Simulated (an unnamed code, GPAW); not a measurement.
# Energy-loss spectra of VO2 (model structure) at finite momentum

What would EELS show for VO2 (model structure) at finite q? The cell was made here by substitution or stacking, whether or not such a phase is known. The cell is first relaxed with the unnamed code.

Program: GPAW 26.7.0. Level of theory: DFT, PBE, plane-wave PAW (GPAW data sets), scalar-relativistic, RPA, finite momentum transfer. Results are calculated unless marked as measured.

Report form: the programs' logs are mostly left out.

**1. Starting point**

The cell holds 3 atoms: 1 V and 2 O. Its edges and angles: a = 2.637 Å, b = 2.637 Å, c = 28.382 Å, α = 90.0°, β = 90.0°, γ = 120.0°. All S replaced by O in a single layer of VS2. Vacuum lies along c. The height across the vacuum is the one that the program set for its solve, not the one typed.

**2. Relaxation**

Spectra hang on bond lengths, so the cell is first brought to its minimum.

This step: DFT, PBE, plane-wave PAW, default files, scalar-relativistic, relaxation (unnamed code).

input.yaml

```yaml
crystal:
  lattice:
    - [2.6373498076, -2.9e-09, 0.0]
    - [-1.3186749013, 2.2840119335, 0.0]
    - [0.0, 0.0, 18.84047793]
  atoms:
    - { symbol: V, position: [0.3333333333, 0.6666666667, 0.5], spin: 2.0 }
    - { symbol: O, position: [0.0, 0.0, 0.56080425] }
    - { symbol: O, position: [0.6666666667, 0.3333333333, 0.43919575] }
  periodic: [true, true, false]
magnetization:
  spin_polarized: true
kpoints:
  mp_grid: { grid: [10, 10, 1] }
scf:
  occupations: { method: fermi_dirac, width: 0.05 }
hamiltonian:
  xc: pbe
output:
  forces: true
  stress: true
relax:
  f_tol: 0.02
  max_steps: 50
  cell: {}
```

Command:

```console
> dft run input.yaml --threads 1 --pin off --max-ram 4096MiB --backend cpu --events-out ev --progress --plain --runs-dir out
```

It took 87 s on 1 thread of Arm Neoverse N1, shared host; peak memory 0.47 GiB.

With the open boundary the program solves in a cell lengthened to 28.4 Å along the normal; volumes below are of that cell.

Relaxation path:

| step | energy less that of the first step (eV) | largest force component (eV/Å) | volume (Å³) |
| --- | --- | --- | --- |
| 1 | 0.0000 | 0.3665 | 170.97 |
| 2 | -0.4145 | 0.3034 | 187.32 |
| 3 | -0.5066 | 0.0979 | 202.42 |
| 4 | -0.5126 | 0.0066 | 200.08 |
| 5* | -0.5881 | 0.0156 | 200.08 |
| 6 | -0.5890 | 0.2665 | 204.36 |
| 7 | -0.5929 | 0.0108 | 204.29 |
| 8* | -0.5967 | 0.0107 | 204.29 |

Relaxation steps marked * repeat the geometry before them on a plane-wave basis chosen anew for their cell, so energy and pressure can jump there.

Forces are held to the 12 operations that the run works with; a distortion that breaks them can't arise in this run.

| cell as run | before | after | change |
| --- | --- | --- | --- |
| a (Å) | 2.637 | 2.883 | +9.3 % |
| b (Å) | 2.637 | 2.883 | +9.3 % |

The atoms that moved most (Å, along periodic axes as changes of fractional coordinates times the final cell, across vacuum about the mean position):

| atom | dx | dy | dz | length |
| --- | --- | --- | --- | --- |
| O3 | 0.000 | 0.000 | 0.148 | 0.148 |
| O2 | 0.000 | 0.000 | -0.148 | 0.148 |

The relaxed structure:

```xyz
3
Lattice="2.8830 0.0000 0.0000 -1.4415 2.4967 0.0000 0.0000 0.0000 28.3823" Properties=species:S:1:pos:R:3
V     0.0000    1.6645    9.4202
O     0.0000    0.0000   10.4176
O     1.4415    0.8322    8.4229
```

The relaxation ends with a largest force component of 0.011 eV/Å.

**3. Ground state**

The self-consistent density comes first; it also tells whether there is a gap, which decides the occupations and the need for a Drude term.

This step: DFT, PBE, plane-wave PAW (GPAW data sets), scalar-relativistic, ground state (GPAW 26.7.0).

The cell differs from the one that the last finished run ended in (c 28.382 → 18.840 Å).

gs.py

```python
from ase import Atoms
from ase.dft.bandgap import bandgap
from gpaw import GPAW, PW, FermiDirac

atoms = Atoms(['V', 'O', 'O'],
              cell=[[2.882959925564, -0.000000003217, 0.000000000000],
                    [-1.441479959996, 2.496716535239, 0.000000000000],
                    [0.000000000000, 0.000000000000, 18.840477930000]],
              scaled_positions=[[0.333333333333, 0.666666666667, 0.500000000000],
                                [1.000000000000, 1.000000000000, 0.552934902100],
                                [0.666666666667, 0.333333333333, 0.447065097900]],
              pbc=[True, True, False])
atoms.set_initial_magnetic_moments([2.0, 0.0, 0.0])
atoms.calc = GPAW(mode=PW(450), xc='PBE', kpts={'size': (9, 9, 1), 'gamma': True},
                  occupations=FermiDirac(0.05), maxiter=150, txt='gs.txt')
print('energy (eV)', atoms.get_potential_energy())
print('Fermi level (eV)', atoms.calc.get_fermi_level())
print('valence electrons', atoms.calc.get_number_of_electrons())
print('gap (eV)', bandgap(atoms.calc, output=None)[0])
print('direct gap (eV)', bandgap(atoms.calc, direct=True, output=None)[0])
print('moments', atoms.get_magnetic_moments().round(3).tolist())
atoms.calc.write('gs.gpw')
```

Command:

```console
> OMP_NUM_THREADS=1 python gs.py
```

Numbers from this step:

| Quantity | Value |
| --- | --- |
| energy | -23.59 eV |
| Fermi energy | -3.612 eV |
| electrons | 25 |
| site moments | 0.96, -0.014, -0.014 μB |

There are states at the Fermi level within the smearing, so the occupations stay smeared.

**4. Bands for the response**

At the fixed density, many empty bands are solved on the mesh of the response, since the spectrum sums over them.

This step: DFT, PBE, plane-wave PAW (GPAW data sets), scalar-relativistic, bands at fixed density (GPAW 26.7.0).

nscf.py

```python
from ase.dft.bandgap import bandgap
from gpaw import GPAW, FermiDirac

calc = GPAW('gs.gpw').fixed_density(kpts={'size': (30, 30, 1), 'gamma': True}, nbands=48, convergence={'bands': 42},
                                    occupations=FermiDirac(0.05), txt='nscf.txt')
print('gap (eV)', bandgap(calc, output=None)[0])
print('direct gap (eV)', bandgap(calc, direct=True, output=None)[0])
print('top band over the Fermi level (eV)', min(calc.get_eigenvalues(kpt=k)[41] for k in range(len(calc.get_ibz_k_points()))) - calc.get_fermi_level())
calc.write('full.gpw', mode='all')
```

Command:

```console
> OMP_NUM_THREADS=1 python nscf.py
```

**5. Loss at finite momentum**

At finite momentum transfer the loss function −Im 1/ε shows plasmons and single-particle transitions.

This step: DFT, PBE, plane-wave PAW (GPAW data sets), scalar-relativistic, RPA, finite momentum transfer (GPAW 26.7.0).

eels.py

```python
import numpy as np
from gpaw.response.df import DielectricFunction

df = DielectricFunction('full.gpw', frequencies={'type': 'nonlinear', 'domega0': 0.03, 'omega2': 8},
                        ecut=50,
                        eta=0.1,
                        nbands=42,
                        truncation='2D',
                        txt='df.txt')
for i, q_c in enumerate([[0.1000000000, 0.0000000000, 0.0000000000], [0.2666666667, 0.0000000000, 0.0000000000], [0.5000000000, 0.0000000000, 0.0000000000]]):
    df.get_eels_spectrum(xc='RPA', q_c=np.array(q_c), filename=f'eels_{i}.csv')
```

Command:

```console
> OMP_NUM_THREADS=1 python eels.py
```

Numbers from this step:

| Quantity | Value |
| --- | --- |
| centre of weight of the strongest loss peak in the window | 10.18 eV |

The loss function −Im 1/ε(q,E) has structure finer than the step of the table below, so its rows give means over 0.5 eV, whole bins alone (the curve runs from 0 to 19.7 eV). Peaks (eV: height): q = 0.25 Å⁻¹ 1.56: 0.506, 10.17: 1.75; q = 0.67 Å⁻¹ 1.63: 0.132, 10.74: 0.727; q = 1.26 Å⁻¹ 1.66: 0.0268, 11.10: 0.188, 13.86: 0.171.

The momentum lies along (0.87, 0.50, 0.00); shown as far as the bands summed reach, 20 eV; for a sheet the height is as the program scales it. The loss function −Im 1/ε(q,E) by energy loss; means over each step:

| energy loss (eV) | q = 0.25 Å⁻¹ | q = 0.67 Å⁻¹ | q = 1.26 Å⁻¹ |
| --- | --- | --- | --- |
| 0.5 | 0.0258 | 0.00455 | 0.00107 |
| 1.0 | 0.0701 | 0.0111 | 0.00325 |
| 1.5 | 0.315 | 0.0653 | 0.0127 |
| 2.0 | 0.0517 | 0.0170 | 0.00441 |
| 2.5 | 0.0244 | 0.00979 | 0.00284 |
| 3.0 | 0.0424 | 0.0139 | 0.00668 |
| 3.5 | 0.0695 | 0.0199 | 0.0114 |
| 4.0 | 0.0924 | 0.0316 | 0.0156 |
| 4.5 | 0.101 | 0.0283 | 0.0159 |
| 5.0 | 0.108 | 0.0350 | 0.0267 |
| 5.5 | 0.0987 | 0.0371 | 0.0334 |
| 6.0 | 0.121 | 0.0377 | 0.0222 |
| 6.5 | 0.142 | 0.0479 | 0.0192 |
| 7.0 | 0.176 | 0.0618 | 0.0203 |
| 7.5 | 0.225 | 0.0651 | 0.0252 |
| 8.0 | 0.316 | 0.0729 | 0.0334 |
| 8.5 | 0.541 | 0.111 | 0.0640 |
| 9.0 | 0.683 | 0.154 | 0.0670 |
| 9.5 | 0.692 | 0.176 | 0.0565 |
| 10.0 | 1.37 | 0.242 | 0.0750 |
| 10.5 | 1.10 | 0.524 | 0.156 |
| 11.0 | 0.526 | 0.487 | 0.182 |
| 11.5 | 0.304 | 0.196 | 0.101 |
| 12.0 | 0.236 | 0.175 | 0.0681 |
| 12.5 | 0.223 | 0.168 | 0.0636 |
| 13.0 | 0.205 | 0.158 | 0.0796 |
| 13.5 | 0.204 | 0.181 | 0.126 |
| 14.0 | 0.195 | 0.199 | 0.154 |
| 14.5 | 0.189 | 0.181 | 0.121 |
| 15.0 | 0.198 | 0.168 | 0.112 |
| 15.5 | 0.228 | 0.153 | 0.106 |
| 16.0 | 0.253 | 0.158 | 0.109 |
| 16.5 | 0.233 | 0.153 | 0.108 |
| 17.0 | 0.232 | 0.142 | 0.106 |
| 17.5 | 0.240 | 0.142 | 0.111 |
| 18.0 | 0.247 | 0.159 | 0.106 |
| 18.5 | 0.264 | 0.166 | 0.112 |
| 19.0 | 0.291 | 0.169 | 0.116 |

**6. Results**

```yaml
centre_of_weight_of_the_strongest_loss_peak_in_the_window: 10.2 eV
```

In words: At q = 0.25 Å⁻¹ the loss function has distinct maxima near 1.5 eV, 9.0 eV and 10.2 eV. Heights and fine structure depend on the k-mesh and the broadening typed. The window ends at 20 eV, and stronger loss can lie above it. 

[Machine, clock and banner lines and Python warnings are left out of the logs.]

[Logs are printed without paths, hosts, clocks, repeated set-up lines and the standing remarks that a program may print on its own settings, such as how far it seeks lower states.]

[Hosts, paths, dates, database ids (printed as entryN), source tags and the programs' standing remarks are cut or masked in the printed files.]
